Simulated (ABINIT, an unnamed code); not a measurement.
**AlHO2 (Pnnm): changed settings of a GW run in ABINIT**

A base run on AlHO2 (Pnnm), then changed inputs.

Calculated with ABINIT 10.8.3; LDA and many-body steps on it, plane waves.

Most raw output is cut from this account.

## Step 1: Starting point

It takes space group Pnnm (No. 58, orthorhombic). The conventional cell has a = 4.186 Å, b = 4.734 Å, c = 2.863 Å, α = 90.00°, β = 90.00°, γ = 90.00°. Nearest to Al lie 6 O at 1.93 to 1.96 Å. Nearest to H lie 2 O at 1.21 Å. Nearest to O lie 1 H at 1.21 Å and 3 Al at 1.93 to 1.96 Å. Farther neighbours and most contacts between anions are not listed.

The cell and positions are those that the Materials Project relaxed with its own functionals (PBE, PBE+U or r2SCAN), kept fixed.

## Step 2: Screening, 2×2×4 mesh, 53 bands, screening to 114.3 eV

This step: ABINIT 10.8.3; RPA screening on LDA, plane waves, norm-conserving pseudopotentials.

The RPA dielectric matrix is built and inverted for each q.

Contents of run.abi:

```
acell 3*1.0 Angstrom
rprim 
  4.186247000000 0.000000000000 0.000000000000
  0.000000000000 4.734166000000 0.000000000000
  0.000000000000 0.000000000000 2.862746000000
ntypat 3
znucl 13 1 8
natom 8
typat 1 1 2 2 3 3 3 3
xred 
  0.500000000000 0.500000000000 0.500000000000
  0.000000000000 -0.000000000000 0.000000000000
  0.500000000000 -0.000000000000 0.500000000000
  0.000000000000 0.500000000000 0.000000000000
  0.739083000000 0.145168000000 0.500000000000
  0.260917000000 0.854832000000 0.500000000000
  0.760917000000 0.645168000000 0.000000000000
  0.239083000000 0.354832000000 0.000000000000
pp_dirpath "pseudos"
pseudos "Al.upf, H.upf, O.upf"
ecut 36
ngkpt 2 2 4
nshiftk 1
shiftk 0 0 0
kptopt 1
chksymbreak 0
istwfk *1
occopt 1
irdwfk 1
optdriver 3
nband 53
ecuteps 4.2
inclvkb 2
awtr 1
symchi 1
indata_prefix "in"
outdata_prefix "out"
tmpdata_prefix "tmp"
```

Command:

```console
$ OMP_NUM_THREADS=1 mpirun -n 4 abinit run.abi > log
```

Elapsed: 13 s, on 4 MPI ranks of Arm Neoverse V2, shared host; peak memory 0.91 GiB.

This step gave:

```
ε∞ with local fields, on this mesh, along the program's q direction : 3.062
the same without local fields                                       : 3.268
plasma frequency                                                    : 27.89 eV
plane waves in the screening matrix                                 : 163
```

Local fields lower ε∞ by 6 %. On a Γ-centred mesh this coarse the value itself is usually too large, while a short band sum pulls it down.

## Step 3: Base

The self-energy is evaluated for the states that the input lists, and the levels follow from it, in one-shot runs by the linearised quasiparticle equation.

This step: G0W0 on LDA, plane waves, norm-conserving pseudopotentials.

run.abi, as its differences from that of step 2:

```diff
@@ -29,8 +29,15 @@
 irdwfk 1
-optdriver 3
+optdriver 4
 nband 53
+gwcalctyp 0
+ecutsigx 36
+symsigma 1
+nkptgw 1
+kptgw 
+  0.0000000000 0.0000000000 0.0000000000
+bdgw 
+  15 18
 ecuteps 4.2
-inclvkb 2
-awtr 1
-symchi 1
+irdscr 1
+ppmodel 1
 indata_prefix "in"
```

It took 3.2 s on 4 MPI ranks; peak memory 0.59 GiB.

Numbers from this step:

| Item | Value |
| --- | --- |
| G0W0 gap on the points computed | 8.307 eV |
| starting gap on the mesh | 5.900 eV |
| k of the valence top | 0, 0, 0 |
| k of the conduction bottom | 0, 0, 0 |
| Z at the valence top | 0.819 |
| Z at the conduction bottom | 0.855 |
| least direct G0W0 gap on the computed points | 8.307 eV |

The gap on the mesh goes from 5.90 eV to 8.31 eV, a correction of +2.41 eV.

## Step 4: Smaller part of the screening matrix

run.abi, as its differences from that of step 3:

```diff
@@ -39,3 +39,3 @@
   15 18
-ecuteps 4.2
+ecuteps 2.1
 irdscr 1
```

It took 2.6 s on 4 MPI ranks; peak memory 0.16 GiB.

Numbers from this step:

| Quantity | Value |
| --- | --- |
| G0W0 gap on the points computed | 8.426 eV |
| starting gap on the mesh | 5.900 eV |
| k of the valence top | 0, 0, 0 |
| k of the conduction bottom | 0, 0, 0 |
| Z at the valence top | 0.839 |
| Z at the conduction bottom | 0.865 |
| least direct G0W0 gap on the computed points | 8.426 eV |

## Step 5: A keyword of another program

run.abi, as its differences from that of step 4:

```diff
@@ -39,5 +39,6 @@
   15 18
-ecuteps 2.1
+ecuteps 4.2
 irdscr 1
 ppmodel 1
+ENCUTGW 100
 indata_prefix "in"
```

Run time: 0.74 s. Hardware: 4 MPI ranks; peak memory 0.05 GiB.

The run stopped with an error after 0.74 s.

The program's words: Found token: `ENCUTGW` in the input file. This name is not one of the registered input variable names (see Action: check your input file. Perhaps you mistyped the input variable, or specified "img", although this was not permitted for this input variable.

The fault put into this input: a keyword of another program.

## Step 6: The runs together

Times are wall times on 4 MPI ranks of Arm Neoverse V2, shared host, good to a factor of about two. A run's time includes the screening step that it read.

| run | mesh | bands | screening cutoff (eV) | DFT gap (eV) | gap on the mesh (eV) | direct (eV) | ε∞ used | time |
| --- | --- | --- | --- | --- | --- | --- | --- | --- |
| base | 2×2×4 | 53 | 114.3 | 5.900 | 8.307 | 8.307 | 3.06 | 17 s |
| smaller part of the screening matrix | 2×2×4 | 53 | 57.1 | 5.900 | 8.426 | 8.426 | 3.06 | 16 s |

## Step 7: Outcome

| Property | Result |
| --- | --- |
| base | 8.307 eV |
| smaller part of the screening matrix | 8.426 eV |
| known limits | not at the basis limit; coarse k mesh |

Smaller part of the screening matrix: +0.119 eV against base (keys changed: ecuteps). Bands and cutoff are finite, so the gap is not at the basis limit. The miss can reach some tenths of an eV and take either sign; the mesh is an error of its own. In the G0W0 runs levels were corrected at 1 k point alone, so a gap called «on the mesh» is the least over those, and an edge elsewhere would be missed. The 2×2×4 mesh is coarse for this cell, which bears on the long-range parts of exchange and screening.

[Paths, hosts, dates, memory and timing lines, banners, echoed tables and standing remarks are left out of the program output.]

[Logs are printed without paths, hosts, clocks, repeated set-up lines and the standing remarks that a program may print on its own settings, such as how far it seeks lower states.]

[Runs of the session that timed out or met a known fault of the program may be left out.]

[Hosts, paths, dates, database ids (printed as entryN), source tags and the programs' standing remarks are cut or masked in the printed files.]

[G0W0 gaps are taken among the corrected bands and points alone; a level outside them can change the order at an edge.]

[Where the unnamed code stands beside ABINIT at settings called matched, ABINIT's density can come from a denser mesh and the files from another edition; pairs whose starting gaps differed by over 0.03 eV were left out, so agreement reads better than it is.]
